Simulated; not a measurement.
**GdNi: which magnetic order is lowest**

Wanted: the moments of GdNi and the energy of each order that was tried.

Method: PBE with U = 6 eV on Gd f; plane-wave spin-polarised DFT, collinear, PAW, self-consistent single point; PAW set soft_1.

This is a report of a sequence of runs, with most program output left out.

### 1. The structure

It takes space group Cmcm (No. 63, orthorhombic). Conventional cell: a = 3.778 Å, b = 10.365 Å, c = 4.221 Å, α = 90.00°, β = 90.00°, γ = 90.00°. Gd has 7 Ni at 2.90 to 2.99 Å nearest. Nearest to Ni lie 2 Ni at 2.58 Å and 7 Gd at 2.90 to 2.99 Å. Farther neighbours are not listed.

Coordinates:

```cif
data_structure
_symmetry_space_group_name_H-M 'Cmcm'
_symmetry_Int_Tables_number 63
_cell_length_a 3.7780
_cell_length_b 10.3650
_cell_length_c 4.2210
_cell_angle_alpha 90.000
_cell_angle_beta 90.000
_cell_angle_gamma 90.000
_cell_volume 165.29
loop_
_atom_site_label
_atom_site_type_symbol
_atom_site_symmetry_multiplicity
_atom_site_Wyckoff_symbol
_atom_site_fract_x
_atom_site_fract_y
_atom_site_fract_z
_atom_site_occupancy
Gd1 Gd 4 c 0.50000 0.64000 0.25000 1
Ni1 Ni 4 c 0.50000 0.92800 0.25000 1
```

### 2. Run 1 (ferro ++++)

A self-consistent run from these starting moments shows which magnetic state they lead to.

All moments start parallel, the simplest order.

The input, input.yaml:

```yaml
crystal:
  lattice:
    - [1.889, -5.1825, 0.0]
    - [1.889, 5.1825, 0.0]
    - [0.0, 0.0, 4.221]
  atoms:
    - { symbol: Gd, position: [0.86, 0.14, 0.25], spin: 7.0 }
    - { symbol: Gd, position: [0.14, 0.86, 0.75], spin: 7.0 }
    - { symbol: Ni, position: [0.572, 0.428, 0.25], spin: 1.0 }
    - { symbol: Ni, position: [0.428, 0.572, 0.75], spin: 1.0 }
magnetization:
  spin_polarized: true
kpoints:
  mp_grid: { grid: [10, 10, 10] }
hamiltonian:
  xc: pbe
  hubbard:
    sites: [{ species: Gd, l: f, u_eff: 6.0 }]
    projectors: ortho-atomic
  pseudopotentials: { kind: paw, paw: { folder: soft_1 } }
scf:
  occupations: { method: fermi_dirac, width: 0.05 }
  lower_state_search: "off"
checkpoint:
  write: ground.run
  compress: false
  write_wavefunctions: false
  write_every: 100000
```

Command:

```sh
> dft run input.yaml --threads 4 --pin off --max-ram 8192MiB --backend cpu --events-out ev --progress --plain --runs-dir out
```

Run time: 50 s. Hardware: 4 threads of Arm Neoverse V1, shared host; peak memory 1.5 GiB; 3.1 min of CPU time.

Site moment by atom:

```csv
atom,site moment (μB)
Gd1,7.13
Gd2,7.13
Ni3,-0.12
Ni4,-0.12
```

The run ends ferromagnetic, with moments up to 7.13 μB; some typed moments fell under 0.15 μB.

### 3. Start 2: antiferro +−+−

Now an order with opposed moments, at the same cutoff and smearing.

input.yaml, the sections that differ from step 2:

```yaml
crystal:
  lattice:
    - [1.889, -5.1825, 0.0]
    - [1.889, 5.1825, 0.0]
    - [0.0, 0.0, 4.221]
  atoms:
    - { symbol: Gd, position: [0.86, 0.14, 0.25], spin: 7.0 }
    - { symbol: Gd, position: [0.14, 0.86, 0.75], spin: -7.0 }
    - { symbol: Ni, position: [0.572, 0.428, 0.25], spin: 1.0 }
    - { symbol: Ni, position: [0.428, 0.572, 0.75], spin: -1.0 }
output:
  write_density: true
  write_potential: true
  elf: true
  volumetric_format: npy
# magnetization, kpoints, hamiltonian, scf, checkpoint: as in step 2
```

It took 1.7 min on 4 threads; peak memory 1.6 GiB; 6.9 min of CPU time.

Site moment by atom:

```
atom  site moment (μB)
 Gd1              7.08
 Gd2             -7.08
 Ni3              0.01
 Ni4             -0.01
```

The run ends antiferromagnetic, with moments up to 7.08 μB; some typed moments fell under 0.15 μB, 9.74 meV an atom above the first run in free energy.

Spin density in the bc plane of the conventional cell at fractional x = 0.000, with atoms of Gd and Ni within 0.2 Å of it.

Ten even steps from '_' (-13 e/Å³) to '@' (12 e/Å³), each cell a mean:
```
++++++++++++++++++++++++++++++++++++++++++++++++++++++++++
++++++++++++++++++++++++++++++++++++++++++++++==--::==++++
++++++++++++++++++++++++++++++++++++++++++++++==____--++++
++++++++++++++++++++++++++++++++++++++++++++++==--::==++++
++++++++++++++++++++++++++++++++++++++++++++++++++==++++++
++++++++++++++++++++++++++++++++++++++++++++++++++++++++++
++++++++**++++++++++++++++++++++++++++++++++++++++++++++++
++++++%%@@##++++++++++++++++++++++++++++++++++++++++++++++
++++++%%@@##++++++++++++++++++++++++++++++++++++++++++++++
++++++****++++++++++++++++++++++++++++++++++++++++++++++++
++++++++++++++++++++++++++++++++++++++++++++++++++++++++++
```
Columns run along b (10.4 Å), rows up along c (4.2 Å), edges of the conventional cell, whose origin can differ from the input's. Atoms in or near the plane, at fractional coordinates: Gd at (0.14, 0.25), Gd at (0.86, 0.75), Ni at (0.43, 0.25), Ni at (0.57, 0.75).

Valence density in the bc plane of the conventional cell at fractional x = 0.000, with atoms of Gd and Ni within 0.2 Å of it. It is the smooth field of the valence electrons, not physical close to the nuclei.

Ten steps, logarithmic in the rise over the least value, from '_' (0 e/Å³) to '@' (46 e/Å³), each cell a mean:
```
______________________________..::::..________::----::..__
____________________________..++####--..____..==****++::__
____________________________::**@@@@++..____::++####**--..
____________________________..++####--..____..==****++::__
____________________________..::--::..________::--==::..__
____....::..__________......____________________....______
__..--==++==::______..--++==..____________________________
__..==**##**--..____::##@@%%--..__________________________
__::==**##**--..____::##@@%%--..__________________________
__..--++++==::______..==++==::____________________________
____..::::..__________......______________________..______
```
Columns run along b (10.4 Å), rows up along c (4.2 Å), edges of the conventional cell, whose origin can differ from the input's. Atoms in or near the plane, at fractional coordinates: Gd at (0.14, 0.25), Gd at (0.86, 0.75), Ni at (0.43, 0.25), Ni at (0.57, 0.75).

ELF in the bc plane of the conventional cell at fractional x = 0.000, with atoms of Gd and Ni within 0.2 Å of it. It is the smooth field of the valence electrons, not physical close to the nuclei.

Ten even steps from '_' (0.11) to '@' (0.91), each cell a mean:
```
________________::------::::..__......----....==####++::__
__..................::::--::__::**++....::..==##****##++..
__::::::::::::::..____..::....++@@%%--......++##--..####::
__..................::::--::__--**++::..::..==##****##++..
______________..::------::::..........::--....++####++::__
____..====--..__::==--............::--==--..____::::..____
__::**######==..::::....--::__..--------::..__________..__
__==##++--##**::......++@@##::..::::........::::::::::::..
__==##++::**##::......++@@##::..::::........::::::::::::..
__::**######++..::::..::--::__..::----::::..__________..__
____::==++==..__::==::........::..::--==--..____....______
```
Columns run along b (10.4 Å), rows up along c (4.2 Å), edges of the conventional cell, whose origin can differ from the input's. Atoms in or near the plane, at fractional coordinates: Gd at (0.14, 0.25), Gd at (0.86, 0.75), Ni at (0.43, 0.25), Ni at (0.57, 0.75).

### 4. Order 3, typed as antiferro q=(0,0,1/2) +−+−+−−+

Wavevectors q are in fractions of the reciprocal vectors of the first cell as typed.

This order needs a doubled cell of 8 atoms.

input.yaml, the sections that differ from step 3:

```yaml
crystal:
  lattice:
    - [1.889, -5.1825, 0.0]
    - [1.889, 5.1825, 0.0]
    - [0.0, 0.0, 8.442]
  atoms:
    - { symbol: Gd, position: [0.86, 0.14, 0.125], spin: 7.0 }
    - { symbol: Gd, position: [0.86, 0.14, 0.625], spin: -7.0 }
    - { symbol: Gd, position: [0.14, 0.86, 0.375], spin: 7.0 }
    - { symbol: Gd, position: [0.14, 0.86, 0.875], spin: -7.0 }
    - { symbol: Ni, position: [0.572, 0.428, 0.125], spin: 1.0 }
    - { symbol: Ni, position: [0.572, 0.428, 0.625], spin: -1.0 }
    - { symbol: Ni, position: [0.428, 0.572, 0.375], spin: -1.0 }
    - { symbol: Ni, position: [0.428, 0.572, 0.875], spin: 1.0 }
kpoints:
  mp_grid: { grid: [10, 10, 5] }
# magnetization, hamiltonian, scf, checkpoint: as in step 3
# output: removed
```

It took 2.5 min on 4 threads; peak memory 3.5 GiB; 10 min of CPU time.

Site moment by atom:

```
atom  site moment (μB)
 Gd1              7.09
 Gd2             -7.09
 Gd3              7.09
 Gd4             -7.09
 Ni5             -0.04
 Ni6              0.04
 Ni7             -0.04
 Ni8              0.04
```

The run ends antiferromagnetic, with moments up to 7.09 μB; some typed moments fell under 0.15 μB, 7.49 meV an atom above the first run in free energy.

### 5. Start 4: antiferro q=(0,1/2,1/2) +−+−−+−+

This order needs a doubled cell of 8 atoms.

This run holds the same structure in another cell (b 5.516 → 11.032 Å, c 8.442 → 6.946 Å, α 90.0 → 37.4°, β 90.0 → 127.4°).

input.yaml, the sections that differ from step 4:

```yaml
crystal:
  lattice:
    - [1.889, -5.1825, 0.0]
    - [3.778, 10.365, 0.0]
    - [1.889, 5.1825, 4.221]
  atoms:
    - { symbol: Gd, position: [0.86, 0.945, 0.25], spin: 7.0 }
    - { symbol: Gd, position: [0.86, 0.445, 0.25], spin: -7.0 }
    - { symbol: Gd, position: [0.14, 0.055, 0.75], spin: 7.0 }
    - { symbol: Gd, position: [0.14, 0.555, 0.75], spin: -7.0 }
    - { symbol: Ni, position: [0.572, 0.089, 0.25], spin: -1.0 }
    - { symbol: Ni, position: [0.572, 0.589, 0.25], spin: 1.0 }
    - { symbol: Ni, position: [0.428, 0.911, 0.75], spin: -1.0 }
    - { symbol: Ni, position: [0.428, 0.411, 0.75], spin: 1.0 }
kpoints:
  mp_grid: { grid: [10, 5, 10] }
# magnetization, hamiltonian, scf, checkpoint: as in step 4
```

Run time: 3 min. Hardware: 4 threads; peak memory 5.8 GiB.

The run ends antiferromagnetic, with moments up to 7.09 μB; some typed moments fell under 0.15 μB, 6.03 meV an atom above the first run in free energy.

### 6. Run 5 (antiferro q=(0,1/2,0) +−−++−−+)

The cell is doubled to 8 atoms to hold this order.

This run holds the same structure in another cell (c 6.946 → 4.221 Å, α 37.4 → 90.0°, β 127.4 → 90.0°).

input.yaml, the sections that differ from step 5:

```yaml
crystal:
  lattice:
    - [1.889, -5.1825, 0.0]
    - [3.778, 10.365, 0.0]
    - [0.0, 0.0, 4.221]
  atoms:
    - { symbol: Gd, position: [0.86, 0.07, 0.25], spin: 7.0 }
    - { symbol: Gd, position: [0.86, 0.57, 0.25], spin: -7.0 }
    - { symbol: Gd, position: [0.14, 0.43, 0.75], spin: -7.0 }
    - { symbol: Gd, position: [0.14, 0.93, 0.75], spin: 7.0 }
    - { symbol: Ni, position: [0.572, 0.214, 0.25], spin: 1.0 }
    - { symbol: Ni, position: [0.572, 0.714, 0.25], spin: -1.0 }
    - { symbol: Ni, position: [0.428, 0.286, 0.75], spin: -1.0 }
    - { symbol: Ni, position: [0.428, 0.786, 0.75], spin: 1.0 }
# magnetization, kpoints, hamiltonian, scf, checkpoint: as in step 5
```

Run time: 3.2 min. Hardware: 4 threads; peak memory 4.2 GiB; 13 min of CPU time.

The run ends antiferromagnetic, with moments up to 7.08 μB; some typed moments fell under 0.15 μB, 8.81 meV an atom above the first run in free energy.

### 7. Run 6 (antiferro q=(0,1/2,1/2) +−+−+−−+)

This order needs a doubled cell of 8 atoms.

input.yaml, the sections that differ from step 6:

```yaml
crystal:
  lattice:
    - [1.889, -5.1825, 0.0]
    - [3.778, 10.365, 0.0]
    - [1.889, 5.1825, 4.221]
  atoms:
    - { symbol: Gd, position: [0.86, 0.945, 0.25], spin: 7.0 }
    - { symbol: Gd, position: [0.86, 0.445, 0.25], spin: -7.0 }
    - { symbol: Gd, position: [0.14, 0.055, 0.75], spin: 7.0 }
    - { symbol: Gd, position: [0.14, 0.555, 0.75], spin: -7.0 }
    - { symbol: Ni, position: [0.572, 0.089, 0.25], spin: 1.0 }
    - { symbol: Ni, position: [0.572, 0.589, 0.25], spin: -1.0 }
    - { symbol: Ni, position: [0.428, 0.911, 0.75], spin: -1.0 }
    - { symbol: Ni, position: [0.428, 0.411, 0.75], spin: 1.0 }
# magnetization, kpoints, hamiltonian, scf, checkpoint: as in step 6
```

It took 5.4 min on 4 threads; peak memory 5.7 GiB; 22 min of CPU time.

The run ends antiferromagnetic, with moments up to 7.09 μB; some typed moments fell under 0.15 μB, 6.03 meV an atom above the first run in free energy.

### 8. Ranking

Lowest of the starts tried; no proof of the ground state; magnetic atoms are those with over 0.25 μB in the lowest state with moments; «order kept» is no where a typed moment turned over or fell under 0.15 μB. Ranking, by row:

| typed order | final state | order kept | energy over the lowest (meV an atom) | energy (meV a magnetic atom) | largest moment (μB) | net moment (μB a cell) | atoms |
| --- | --- | --- | --- | --- | --- | --- | --- |
| ferro ++++ | ferromagnetic | no | 0 | 0 | 7.135 | 14.73 | 4 |
| antiferro q=(0,1/2,1/2) +-+-+--+ | antiferromagnetic | no | 6.025 | 12.05 | 7.094 | 0 | 8 |
| antiferro q=(0,1/2,1/2) +-+--+-+ | antiferromagnetic | no | 6.025 | 12.05 | 7.094 | 0 | 8 |
| antiferro q=(0,0,1/2) +-+-+--+ | antiferromagnetic | no | 7.49 | 14.98 | 7.088 | 0 | 8 |
| antiferro q=(0,1/2,0) +--++--+ | antiferromagnetic | no | 8.814 | 17.63 | 7.08 | 0 | 8 |
| antiferro +-+- | antiferromagnetic | no | 9.736 | 19.47 | 7.075 | 0 | 4 |

### 9. Outcome

| Quantity | Value |
| --- | --- |
| lowest state found | ferromagnetic (typed ferro ++++) |
| largest site moment in that state | 7.13 μB |
| net moment a cell in that state | 14.7 μB |
| next state | antiferromagnetic, 12.1 meV a magnetic atom higher |

**Reading.** Of the runs that finished, the ferromagnetic state from the start «ferro ++++» lies lowest, with moments up to 7.13 μB, 12 meV a magnetic atom below the next, an antiferromagnetic state.

To bear in mind: Only free energies at a smearing of 0.05 eV are compared; with states at the Fermi level the differences shift at zero width. Only the starts of this study were tried; further patterns, canted and longer-period orders are not in the ranking. The cell is a database entry; whether it is the phase that this substance takes at low temperature was not checked, so the results belong to this structure alone. The program's own search for lower states was off in the run that this rests on. The 4f shell is half filled, so it carries no orbital moment to first order.

[Logs and program files are shortened in this print: banners, set-up blocks, solver, clock and traceback lines can be left out without a mark of their own.]

[Logs are printed without paths, hosts, clocks, repeated set-up lines and the standing remarks that a program may print on its own settings, such as how far it seeks lower states.]

[Hosts, paths, dates, database ids (printed as entryN), source tags and the programs' standing remarks are cut or masked in the printed files.]

[Where a cell is said to come from a database of computed structures, the database is the Materials Project.]
